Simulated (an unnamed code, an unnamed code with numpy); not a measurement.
# TlBr: photoexcited carriers and the lattice, part 3 of 3

Aim: how do the phonons, stress and gap of TlBr respond when electrons are lifted over the gap? The cell was relaxed beforehand at this level; its volume lies 11.3 % under that of the starting entry.

unnamed code; DFT LDA, scalar-relativistic, plane waves, PAW.

So far, highest frequency (cm⁻¹): step 4 (phonons, excited electrons 0 e/cell) 114. The relaxed cell has a = 6.422 Å (conventional setting).

## (8) Phonons, excited electrons 0.12 e/cell

The input, input.yaml:

```yaml
crystal:
  lattice:
    - [0.0, 3.2108040748, 3.2108040748]
    - [3.2108040748, 0.0, 3.2108040748]
    - [3.2108040748, 3.2108040748, 0.0]
  atoms:
    - { symbol: Tl, position: [0.0, 0.0, 0.0] }
    - { symbol: Br, position: [0.5, 0.5, 0.5] }
kpoints:
  mp_grid: { grid: [10, 10, 10] }
hamiltonian:
  xc: lda
scf:
  occupations: { method: fermi_dirac, width: 0.1, conduction_electrons: 0.12 }
  n_extra_bands: 8
output:
  eigenvalues: true
phonons:
  method: fd
  supercell: [2, 2, 2]
  temperatures: { t_max: 1000, t_step: 50 }
  qpath:
    path:
      - [[0.0, 0.0, 0.0], [0.5, 0.0, 0.5], [0.625, 0.25, 0.625]]
      - [[0.375, 0.375, 0.75], [0.0, 0.0, 0.0], [0.5, 0.5, 0.5], [0.5, 0.25, 0.75], [0.5, 0.0, 0.5]]
    npoints: 10
```

The run is started by

```
$ dft run input.yaml --threads 4 --pin off --max-ram 8192MiB --backend cpu --events-out ev --progress --plain --runs-dir out
```

Numbers of over 12 decimals in the logs are rounded to 6 here.

The log of the run:

```text
[...]
Crystal: 2 atoms, lattice volume = 66.202 Å³
Basis set: ecut = 420 eV, 1291 PW (Γ)
Bands: 19, of which v1, the nominal top of the filled ones, is band 10 counted from 1 (9 counted from 0)
Symmetry: 48 space group operations
k-points: 47 of 1000
[...]
SCF iter   1: F=—  HF=-13842.105254 eV  |F-HF|=—  |Δ(HF+E_count)|=         —  Δρ=2.94e-2  dr2=1.25e0  ethr=3.10e-3  ⟨swp⟩=6.2  Hψ=4782  notcnv=0  defer=21
[...]
k-point 2: bands = [... 6 lower, -9.5862, -9.5862, -5.3992, -5.3992, -5.3888, -5.3888, -5.3888, -5.3815, ... 138 higher]
  k-point 9: bands = [... 6 lower, -9.5811, -9.5790, -5.3937, -5.3937, -5.3925, -5.3925, -5.3874, -5.3808, ... 138 higher]
[...]
ASR residual: 3.733e-4 → 0.000e0 eV/Å²; symmetrization residual: 2.397e-5 eV/Å²
  largest component of a force at the reference: 1.5e-28 eV/Å
  ASR residual per site (eV/Å²): 3.73e-4 2.40e-4
  Γ frequencies (cm⁻¹): 0.00 0.00 0.00 73.28 73.28 73.28
[...]
[key lines of the parts left out:]
SCF converged after 2 iterations
Free energy (F): -110733.132559 eV
Fermi energy:    5.669392 (holes 4.429443, electrons 6.909341) eV
```

Elapsed: 51 s, on 4 threads of Arm Neoverse V2, shared host; peak memory 2.5 GiB.

No LO-TO term. Phonon branches along the path, in cm⁻¹:

```
    point  branch 1  branch 2  branch 3  branch 4  branch 5  branch 6
        Γ         0         0         0        73        73        73
  halfway        26        26        45        72        78        78
        X        22        22        34        71        71        72
  halfway        25        30        35        72        73        74
        U        32        37        43        73        76        78
jump to K        32        37        43        73        76        78
  halfway        31        32        50        76        81        83
        Γ         0         0         0        73        73        73
  halfway        29        29        46        78        78        82
        L        37        37        65        84        84        91
  halfway        36        38        55        78        81        84
        W        35        35        44        71        78        78
  halfway        28        34        36        71        75        75
        X        22        22        34        71        71        72
```

The phonon branches as a text plot (rows in cm⁻¹):

```
     89 |                                     *******
     85 |                   ****             *  **** **
     81 |                  *******         *****   ******
     77 |   ******       ******** ***     ***         ** *****
     74 |******** **********     **********             *     ***
     70 |        *   **                                  ********
     66 |                                       ***
     62 |                                      *   **
     59 |                                     *      *
     55 |                   ****                      *
     51 |                  *    *            *         **
     47 |       *                           *
     43 |      * *        *      *                       ***
     40 |    **   **     *                 *        **      *
     36 |           ************  **          *******************
     32 |   *            **     *            *              * *
     28 |              **        *        * *                *
     25 |  * *******  **          ***      *                  **
     21 |   *       ***           **     **                     *
     17 |                           *
     13 | **                         *   *
      9 |                            *  *
      6 | *                             *
      2 |*                            **
         Γ           X  U|K            Γ         L        W     X
```

Between step 4 and this run (excited electrons 0.12 e/cell) the value for the highest frequency moves from 114 cm⁻¹ to 90.5 cm⁻¹ (-21 %).

## (9) Self-consistent run, excited carriers

input.yaml, the sections that differ from step 8:

```yaml
scf:
  occupations: { method: fermi_dirac, width: 0.1, conduction_electrons: 0.3 }
  n_extra_bands: 8
output:
  forces: true
  stress: true
  eigenvalues: true
  populations: true
# crystal, kpoints, hamiltonian: as in step 8
# phonons: removed
```

The log of the run:

```text
[...]
Crystal: 2 atoms, lattice volume = 66.202 Å³
Basis set: ecut = 420 eV, 1291 PW (Γ)
Bands: 19, of which v1, the nominal top of the filled ones, is band 10 counted from 1 (9 counted from 0)
Symmetry: 48 space group operations
[...]
k-points: 47 of 1000
[...]
k-point 1: bands = [... 6 lower, 0.0102, 2.4895, 2.4895, 2.7172, 10.1377, 10.6246, 10.6246, 12.4283, ... 5 higher]
  k-point 2: bands = [... 6 lower, -0.4072, 2.5446, 2.5446, 3.2646, 8.7935, 9.8617, 9.8617, 12.3069, ... 5 higher]
  k-point 46: bands = [... 6 lower, -0.1505, 1.1542, 1.4633, 3.4202, 8.5784, 9.5890, 9.6832, 12.8165, ... 5 higher]
--- Löwdin populations: 2 sites ---
  site symbol       q [e]
     0     Tl     12.9756
     1     Br      6.9906
  spilling = 0.001691 (of n_electrons = 20.000000)
[key lines of the parts left out:]
SCF converged after 8 iterations
Free energy (F): -13841.132930 eV
Fermi energy:    5.645374 (holes 4.102972, electrons 7.187776) eV
P = ⅓ Tr σ = -1.7032 GPa (-17.032 kbar)
```

It took 0.95 s on 4 threads; peak memory 0.35 GiB.

## (10) Phonons, excited electrons 0.3 e/cell

input.yaml, the sections that differ from step 9:

```yaml
output:
  eigenvalues: true
phonons:
  method: fd
  supercell: [2, 2, 2]
  temperatures: { t_max: 1000, t_step: 50 }
  qpath:
    path:
      - [[0.0, 0.0, 0.0], [0.5, 0.0, 0.5], [0.625, 0.25, 0.625]]
      - [[0.375, 0.375, 0.75], [0.0, 0.0, 0.0], [0.5, 0.5, 0.5], [0.5, 0.25, 0.75], [0.5, 0.0, 0.5]]
    npoints: 10
# crystal, kpoints, hamiltonian, scf: as in step 9
```

The log of the run:

```text
[...]
Crystal: 2 atoms, lattice volume = 66.202 Å³
Basis set: ecut = 420 eV, 1291 PW (Γ)
Bands: 19, of which v1, the nominal top of the filled ones, is band 10 counted from 1 (9 counted from 0)
Symmetry: 48 space group operations
k-points: 47 of 1000
[...]
SCF iter   1: F=—  HF=-13841.674506 eV  |F-HF|=—  |Δ(HF+E_count)|=         —  Δρ=3.18e-2  dr2=1.51e0  ethr=3.10e-3  ⟨swp⟩=6.2  Hψ=4782  notcnv=0  defer=21
[...]
k-point 2: bands = [... 6 lower, -9.7555, -9.7555, -5.4417, -5.4417, -5.4315, -5.4315, -5.4315, -5.4239, ... 138 higher]
  k-point 9: bands = [... 6 lower, -9.7503, -9.7479, -5.4367, -5.4367, -5.4357, -5.4357, -5.4307, -5.4237, ... 138 higher]
[...]
ASR residual: 2.301e-4 → 0.000e0 eV/Å²; symmetrization residual: 4.528e-5 eV/Å²
  largest component of a force at the reference: 1.1e-28 eV/Å
  ASR residual per site (eV/Å²): 2.30e-4 6.07e-5
  Γ frequencies (cm⁻¹): 0.00 0.00 0.00 75.32 75.32 75.32
[...]
[key lines of the parts left out:]
SCF converged after 2 iterations
Free energy (F): -110729.063441 eV
Fermi energy:    5.645393 (holes 4.102999, electrons 7.187787) eV
```

The job ended after 58 s (4 threads; peak memory 2.5 GiB).

No LO-TO term. Phonon branches along the path, in cm⁻¹:

```
    point  branch 1  branch 2  branch 3  branch 4  branch 5  branch 6
        Γ         0         0         0        75        75        75
  halfway        19        19        43        68        76        76
        X        21        21        32        74        74        75
  halfway        24        26        32        72        74        75
        U        29        31        37        69        74        76
jump to K        29        31        37        69        74        76
  halfway        22        30        44        66        75        77
        Γ         0         0         0        75        75        75
  halfway        26        26        35        70        76        76
        L        35        35        55        60        77        77
  halfway        30        33        50        63        75        76
        W        29        29        42        66        75        75
  halfway        24        31        32        71        74        75
        X        21        21        32        74        74        75
```

The phonon branches as a text plot (rows in cm⁻¹):

```
     75 |********************************************************
     72 |  **     ** ****         **      **                  ***
     69 |    *****       **      *          **              **
     66 |                  *    *             *        *****
     62 |                   ****               **    **
     59 |                                        ****
     56 |                                        ****
     53 |                    **                 *    *
     50 |                   *  *               *      *
     46 |                                     *        **
     43 |      **          *    *                        **
     40 |        *                           *             *
     37 |    **   **      *      *                          *
     34 |           *    *  ****            *  *********     *
     30 |   *        ********   *            **      ************
     27 |              ***   **  ***       *               ** *
     24 |              *       *            *                ***
     21 |  *    *******         * ***     **                   **
     18 |    ***                 *        *
     14 |   *                     ***    *
     11 | *                         **   *
      8 |  *                         *  *
      5 | *                          *  *
      2 |*                            **
         Γ           X  U|K            Γ         L        W     X
```

Between step 4 and this run (excited electrons 0.3 e/cell) the value for the highest frequency moves from 114 cm⁻¹ to 76.9 cm⁻¹ (-33 %).

## (11) The series

This step: DFT LDA, scalar-relativistic, plane waves, PAW (unnamed code with numpy post-processing).

At the cell of the ground state; adiabatic phonons, no LO-TO term. Series, by row:

```
x electrons a cell held in the conduction bands (e/cell)  carriers (cm^-3)  pressure change (GPa)  gap between the band sets (eV)  Fermi level - valence top (eV)  largest force component (eV/Å)  highest Γ mode (cm⁻¹)  lowest optical Γ mode (cm⁻¹)  lowest mode off Γ (cm⁻¹)
                                                       0                 0                 -0.001                            1.49                               -                               0                   67.5                          67.5                      14.1
                                                    0.04           6.04e20                 -0.302                           1.506                               -                               0                   70.2                          70.2                      16.2
                                                    0.12           1.81e21                 -0.818                           1.539                               -                               0                   73.3                          73.3                      21.7
                                                     0.3           4.53e21                 -1.695                           1.614                               -                               0                   75.3                          75.3                        21
```

Frequency against x electrons a cell held in the conduction bands:

```
x electrons a cell held in the conduction bands (e/cell)  highest Γ mode (cm⁻¹)  lowest optical Γ mode (cm⁻¹)  lowest mode off Γ (cm⁻¹)
                                                   0.000                   67.5                          67.5                      14.1
                                                   0.040                   70.2                          70.2                      16.2
                                                   0.120                   73.3                          73.3                      21.7
                                                   0.300                   75.3                          75.3                        21
```

## (12) Summary of results

```yaml
x_electrons_a_cell_held_in_the_conduction_bands_e_cell_first_and_last: 0 and 0.3
carriers_cm_minus_3_first_and_last: 0 and 4.53e21
pressure_change_gpa_first_and_last: -0.001 and -1.695
gap_between_the_band_sets_ev_first_and_last: 1.490 and 1.614
highest_gamma_mode_cm_minus1_first_and_last: 67.5 and 75.3
lowest_optical_gamma_mode_cm_minus1_first_and_last: 67.5 and 75.3
lowest_mode_off_gamma_cm_minus1_first_and_last: 14.1 and 21
```

**Reading.** With 0.3 excited electrons a cell the highest zone-centre frequency rises by 11.6 %. The highest zone-centre frequency goes from 68 to 75 cm⁻¹ at the last point. The lowest frequency off the zone centre on the q-mesh goes from 14 to 21 cm⁻¹ at the last point. At the last point the carriers lower the mean pressure on the clamped cell by 1.7 GPa. Frequencies are ranked by size, not followed by pattern, so where modes cross a single mode can soften far more than these figures show. The ions stay at their ground-state places. The gap column is the Kohn–Sham value and leaves out the change in screened exchange among the carriers. Electrons and holes keep separate Fermi levels, as after a light pulse and before recombination. Spin–orbit coupling is left out, which can shift and split bands of the heavier elements.

[Launcher and loader lines and one remark on files are left out of these logs.]

[Logs are printed without paths, hosts, clocks, repeated set-up lines and the standing remarks that a program may print on its own settings, such as how far it seeks lower states.]

[Hosts, paths, dates, database ids (printed as entryN), source tags and the programs' standing remarks are cut or masked in the printed files.]
